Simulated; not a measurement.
# CsBr (Pm-3m): from the cell to its phonons

The cell of CsBr (Pm-3m) is at rest. What are its phonons? After the zone centre comes a 4×4×4 q mesh on a 8×8×8 k mesh.

Program: an electronic-structure code. Level of theory: DFT PBE, scalar-relativistic, plane waves, PAW. Results are calculated unless marked as measured.

The database entry behind the starting cell differs from later determinations by our own check (0.1 to 0.3 % short, probably kX units), so it need not match the best structure at ambient conditions.

### 1. The structure

The structure is cubic, space group Pm-3m (No. 221). The conventional cell has a = 4.389 Å, b = 4.389 Å, c = 4.389 Å, α = 90.00°, β = 90.00°, γ = 90.00°. Nearest to Cs lie 8 Br at 3.80 Å. Nearest to Br lie 8 Cs at 3.80 Å. Farther neighbours and most contacts between anions are not listed.

### 2. Modes at Γ

The cell comes from relaxations at this level that are not shown. The zone centre comes first: it holds the modes that light can see, as far as symmetry allows. The response to a homogeneous field gives the Born charges and the dielectric tensor.

File input.yaml:

```yaml
crystal:
  lattice:
    - [4.3893102035, 0.0, 0.0]
    - [0.0, 4.3893102035, 0.0]
    - [0.0, 0.0, 4.3893102035]
  atoms:
    - { symbol: Cs, position: [0.0, 0.0, 0.0] }
    - { symbol: Br, position: [0.5, 0.5, 0.5] }
kpoints:
  mp_grid: { grid: [8, 8, 8] }
hamiltonian:
  xc: pbe
scf:
  occupations: { method: fixed }
output:
  eigenvalues: true
phonons:
  method: dfpt
  dielectric: true
  rigid_motions: translations
```

Launch:

```console
dft run input.yaml --threads 4 --pin off --max-ram 7168MiB --backend cpu --events-out ev --progress --plain --runs-dir out
```

Numbers of over 12 decimals in the logs are rounded to 6 here.

Log:

```text
Engine: dft, aarch64-unknown-linux-gnu
Pseudopotentials: kind: paw
Pseudopotential: Cs, paw, valence charge 9, recommended cutoff 420 eV (normal), Cs.paw
Pseudopotential: Br, paw, valence charge 7, recommended cutoff 420 eV (normal), Br.paw
Functional definition: PBE
  parameter kappa = 0.804
  parameter beta = 0.066725
  exchange = pbe_x(kappa = kappa, mu = beta*pi^2/3)
  correlation = pbe_c(beta = beta)
Crystal: 2 atoms, lattice volume = 84.565 Å³
Basis set: ecut = 420 eV, 1647 PW (Γ), exchange–correlation on 60×60×60 points (8 copies of the dense FFT grid, shifted against one another)
Bands: 12, of which v1, the nominal top of the filled ones, is band 8 counted from 1 (7 counted from 0)
Symmetry: 48 space group operations
k-points: 75 of 512 (irreducible under 8 space group operations, time reversal used)
Non-local potential: Cs, projectors of the file, l = 0: 3, l = 1: 2, l = 2: 2, l = 3: 2
Non-local potential: Br, projectors of the file, l = 0: 2, l = 1: 2, l = 2: 2
PAW form: soft (Blöchl's): semilocal exchange-correlation on the pseudo side does not see the compensation charge
PAW one-centre angular grid: Cs, 194 points (default); XC on 64 Gauss nodes
PAW one-centre angular grid: Br, 110 points (default); XC on 64 Gauss nodes
Initial density: superposition of atomic densities (neutral atoms: chi_scale 0, normalization atom), corrected by the library's trained network
Initial wavefunctions: pseudopotential atomic-orbital guess
Functional: x = pbe(κ = 0.804, μ = 0.219515), c = pbe(β = 0.066725)
SCF iter   1: F=—  HF=-8457.482236 eV  |F-HF|=—  |Δ(HF+E_count)|=         —  Δρ=3.16e-4  dr2=8.95e-5  ethr=1.77e-3  ⟨swp⟩=6.3  Hψ=5234  notcnv=0  defer=132
preconditioner: auto → Resta (q_TF=auto, 2.067 Å⁻¹)  ε∞=2.7  [insulator: Δε(μ)=4.261 eV  Ē_g=11.594 eV  n_scr=18 (ndim 8)  ℏωp=15.1 eV  f_vac=0.000  ε∞_Penn≈2.7]
SCF iter   2: F=—  HF=-8457.482667 eV  |F-HF|=—  |Δ(HF+E_count)|=   4.31e-4  Δρ=2.06e-4  dr2=4.86e-5  ethr=5.59e-7  ⟨swp⟩=3.2  Hψ=2666  notcnv=0  defer=144
SCF iter   3: F=—  HF=-8457.482817 eV  |F-HF|=—  |Δ(HF+E_count)|=   1.50e-4  Δρ=1.28e-4  dr2=1.98e-5  ethr=3.04e-7  ⟨swp⟩=2.0  Hψ=1582  notcnv=0  defer=143
SCF iter   4: F=—  HF=-8457.482811 eV  |F-HF|=—  |Δ(HF+E_count)|=   6.54e-6  Δρ=4.76e-5  dr2=2.24e-6  ethr=1.24e-7  ⟨swp⟩=2.0  Hψ=1127  notcnv=0  defer=99
SCF iter   5: F=—  HF=-8457.482812 eV  |F-HF|=—  |Δ(HF+E_count)|=   1.40e-6  Δρ=1.23e-5  dr2=2.29e-7  ethr=1.40e-8  ⟨swp⟩=2.0  Hψ=1425  notcnv=0  defer=13
SCF iter   6: F=—  HF=-8457.482811 eV  |F-HF|=—  |Δ(HF+E_count)|=   1.26e-6  Δρ=3.69e-6  dr2=2.09e-8  ethr=1.43e-9  ⟨swp⟩=2.0  Hψ=1189  notcnv=0  defer=3
SCF iter   7: F=—  HF=-8457.482811 eV  |F-HF|=—  |Δ(HF+E_count)|=   5.50e-9  Δρ=1.27e-6  dr2=2.35e-9  ethr=1.31e-10  ⟨swp⟩=2.1  Hψ=1208  notcnv=0  defer=3
SCF iter   8: F=-8457.482811 eV  HF=-8457.482811 eV  |F-HF|=1.09e-11  |Δ(HF+E_count)|=  7.53e-10  Δρ=9.12e-8  dr2=1.53e-11  ethr=1.00e-12  ⟨swp⟩=7.8  Hψ=6870  notcnv=0
SCF 1 converged in 8 iterations: F = -8457.482811 eV  dr2 = 1.53e-11
  greatest PAW one-centre occupation: 0.925 electrons in one spin orbital (limit 2), on the Cs atom at site 0 (counted from 0), in its partial waves of l = 0
DFPT response loops at Γ: preconditioner auto → none (the input reference at scf.mixing.eps_inf says where Resta's filter doesn't serve); β = 0.50; Broyden in place of MSR1
SCF converged after 8 iterations
Free energy (F): -8457.482811 eV
Harris-Foulkes:  -8457.482811 eV  (|F-HF|=1.09e-11)
Internal energy: -8457.482811 eV  (E = F + TS)
E sigma→0 (E₀):  -8457.482811 eV
Fermi energy:    2.533531 eV
--- Per-component energies (eV) ---
  E_band       = -66.495962
  E_kinetic    = 276.188049
  E_local      = -440.802183  (includes V_loc(G=0)·N_el)
  E_nonlocal   = 100.227074
  E_hartree    = 130.647182
  E_xc         = -439.693704
  E_vxc        = -231.138800  (∫ρ·V_xc dr)
  E_paw        = -7313.280404  (= ΣΔE_a)
  E_vpaw       = -32.264503  (= ΣTr[D̂ρ^β])
  E_aug_tail   = -0.000002  (compensation charges beyond the density's cutoff)
  E_ewald      = -770.768823
  E_smearing   = -0.000000  (= −TS)
  E_closure    = 0.000000  (closes the sum)
  Σ components = -8457.482811   (vs F -8457.482811, Δ=0.00e0)
--- Band table (eV; the first three rows and the last of 75) ---
  k-point 0: bands = [... 4 lower, -3.9677, 2.5130, 2.5130, 2.5130, 6.7884, 7.5105, 7.5105, 11.4336]
  k-point 1: bands = [... 4 lower, -3.9562, 2.2940, 2.4912, 2.4912, 7.1437, 7.6034, 7.8219, 11.3319]
  k-point 2: bands = [... 4 lower, -3.9279, 1.8510, 2.4376, 2.4376, 7.8663, 7.9993, 8.6230, 11.1764]
  k-point 74: bands = [... 4 lower, -4.3060, 1.5102, 1.5102, 1.5102, 10.5313, 10.5313, 10.5313, 11.3417]
--- Phonons (Γ-DFPT): 2 representative perturbations + reference, on 75 of 512 k-points (Σ response iterations 6) ---
  k mesh reduced under 8 symmetry operations, with k and −k counted as one. Each operation leaves every solved perturbation unchanged. A smaller set is not considered because the run solves the response to a homogeneous field
  ASR residual: 5.423e-4 → 0.000e0 eV/Å²; symmetrization residual: 1.326e-5 eV/Å²
  ASR residual per site (eV/Å²): 5.42e-4 1.81e-4
  Γ frequencies (cm⁻¹): 0.00 0.00 0.00 55.04 55.04 55.04
  ε∞ (high-frequency dielectric tensor):
        2.932603    -0.000000    -0.000000
       -0.000000     2.932603     0.000000
        0.000000     0.000000     2.932603
  ε⁰ (static dielectric tensor: ions relaxed, cell fixed):
        9.622725    -0.000000    -0.000000
       -0.000000     9.622725     0.000000
       -0.000000     0.000000     9.622725
  ε⁰ − ε∞ (ionic part):
        6.690121    -0.000000    -0.000000
       -0.000000     6.690121     0.000000
       -0.000000     0.000000     6.690121
  softest optical mode at Γ: 55.04 cm⁻¹; the repairs (sum rule, projections) moved no ω² at Γ by more than (1.17 cm⁻¹)²
  Born effective charges Z* (e; rows j = field, columns β = displacement):
    site 0:
         1.31827    0.00000   -0.00000
        -0.00000    1.31827    0.00000
         0.00000    0.00000    1.31827
    site 1:
        -1.31827   -0.00000    0.00000
         0.00000   -1.31827    0.00000
         0.00000    0.00000   -1.31827
  Z* charge neutrality: 6.716e-5 e pre-enforcement
  k-mesh period / interband length: 35.1 Å / 1.55 Å = 22.72 at k = (0.0000, 0.0000, 0.0000), direct gap 4.275 eV — 14 or more, which is no proof of convergence
  optical modes at Γ without the LO–TO term, one row a degenerate level:
      ω (cm⁻¹)  modes    IR ((D/Å)²/amu)
         55.04      3             2.4103
  optical modes at Γ + LO–TO along q̂ = [1.0000, 0.0000, 0.0000]:
      ω (cm⁻¹)  modes    IR ((D/Å)²/amu)
         55.04      2             1.6069
         99.69      1             0.8034
  optical modes at Γ + LO–TO along q̂ = [0.0000, 1.0000, 0.0000]:
      ω (cm⁻¹)  modes    IR ((D/Å)²/amu)
         55.04      2             1.6069
         99.69      1             0.8034
  optical modes at Γ + LO–TO along q̂ = [0.0000, 0.0000, 1.0000]:
      ω (cm⁻¹)  modes    IR ((D/Å)²/amu)
         55.04      2             1.6069
         99.69      1             0.8034
```

The job ended after 8.3 s (4 threads of Arm Neoverse V1, shared host; peak memory 0.61 GiB).

In the SCF lines HF is the Harris–Foulkes energy and dr2 the Hartree energy of the density residual, in eV; the loop may stop once dr2 is under the threshold and the program's other checks hold. Hψ counts applications of the Hamiltonian.

This step gave:

- gap on the k-mesh: 4.255 eV
- volume per atom: 42.28 Å³
- sum-rule residual before enforcement: 5.42e-4 eV/Å²
- miss of the charge sum rule: 6.72e-5 e
- point group: m-3m
- highest optical mode at the zone centre (no LO-TO term): 55.04 cm⁻¹
- lowest optical zone-centre mode: 55.04 cm⁻¹
- mean high-frequency dielectric constant: 2.933
- largest Born charge (third of the trace): 1.318 e
- mean static dielectric constant: 9.623
- top of the zone-centre spectrum with the field: 99.69 cm⁻¹

Without the LO-TO term. Patterns of degenerate modes are one choice out of their space. The modes at Γ (shares of kinetic energy by element, %):

```
mode  frequency (cm⁻¹)  symmetry  Cs %  Br %
   1               0.0  acoustic    62    38
   2               0.0  acoustic    62    38
   3               0.0  acoustic    62    38
   4              55.0       T1u    38    62
   5              55.0       T1u    38    62
   6              55.0       T1u    38    62
```

Displacements in mode 5 (55.0 cm⁻¹), the largest set to 1:
```
Cs1  0.00  0.00 -0.60
Br2  0.00  0.00  1.00
```

Optical modes at the zone centre, without and with the macroscopic field of the longitudinal modes; each column is sorted by frequency, so a row need not hold one and the same mode. Modes with and without the field, by row:

```
rank among optical modes  no field (cm⁻¹)  q along (1, 0, 0) (cm⁻¹)
                       1               55                        55
                       2               55                        55
                       3               55                      99.7
```

Born charge (rows field, columns displacement) (e), principal values of the symmetric part by kind of site:

```
atom  atoms with these values    low  middle   high   mean
 Cs1                        1   1.32    1.32   1.32   1.32
 Br2                        1  -1.32   -1.32  -1.32  -1.32
```

In full for Cs1:

```
1.32 0.00 0.00
0.00 1.32 0.00
0.00 0.00 1.32
```

High-frequency dielectric tensor:

```
2.93 0.00 0.00
0.00 2.93 0.00
0.00 0.00 2.93
```

Static dielectric tensor (ions relaxed, fixed cell):

```
9.62 0.00 0.00
0.00 9.62 0.00
0.00 0.00 9.62
```

Transverse modes. Infrared lines, with heights relative to the strongest:

```
position (cm⁻¹)  label  relative intensity
             55    T1u                 100
```

Before it was imposed, the acoustic sum rule was missed by 5.4e-4 eV/Å² and the charge sum rule by 6.7e-5 e. Small misses are needed for a sound result but don't prove that mesh and cutoff are converged. The lowest optical mode is real, 55.0 cm⁻¹.

(Part 1 of 3 ends here.)

[Logs are printed without paths, hosts, clocks, repeated set-up lines and the standing remarks that a program may print on its own settings, such as how far it seeks lower states.]

[Hosts, paths, dates, database ids (printed as entryN), source tags and the programs' standing remarks are cut or masked in the printed files.]
